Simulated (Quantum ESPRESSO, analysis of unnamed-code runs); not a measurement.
Records of electronic-structure calculations.

### A hop of F in CaF2 (Fm-3m), charge +1 (Quantum ESPRESSO)

The cell holds 80 atoms: 27 Ca and 53 F. Its edges and angles: a = 11.489 Å, b = 11.489 Å, c = 11.489 Å, α = 60.0°, β = 60.0°, γ = 60.0°. It derives from CaF2 (space group Fm-3m). Nearest the centre at fractional (0.333, 0.333, 0.500): F5 at 1.10 Å, Ca42 at 2.05 Å, Ca40 at 2.05 Å, F18 at 2.81 Å, F36 at 2.82 Å, F15 at 2.82 Å, F33 at 2.82 Å, F14 at 3.04 Å. The cell carries charge +1.

| Quantity | Value |
| --- | --- |
| method | Quantum ESPRESSO plane-wave DFT, PBEsol, GBRV 1.5 PBEsol potentials; relaxation of all atoms of a defect supercell at fixed charge in a uniform background (and 1 further level or step) |
| program | Quantum ESPRESSO 7.5 |
| settings of one run | cutoff 544.228 eV, 324 bands, potential files F: f_pbesol_v1.4.uspp.F.UPF, Ca: ca_pbesol_v1.uspp.F.UPF, valence F: 7.0, Ca: 10.0 e, potential kinds F: us, Ca: us, k points zone centre |
| cost | 3 runs, 80 min in all on 4 MPI ranks of Arm Neoverse V1, shared host (the runs of this entry) |
| notes | The cell carries charge +1 in a uniform background. The program’s warnings: negative rho. |
| barrier forward | 0.27 eV |
| barrier backward | 0.27 eV |
| end less start | 0.00 eV |
| hop length | 2.22 Å |
| band iterations, as the log counts them | 9 |

The top of the band lies 0.27 eV above the start and 0.27 eV above the end, which are alike in energy and neighbours. With an assumed prefactor of 1e13 per second it gives one hop a second along this one path at about 100 K; whether such hops link up through the crystal wasn't checked.

[Hosts, paths, dates, database ids (printed as entryN), source tags and the programs' standing remarks are cut or masked in the printed files.]
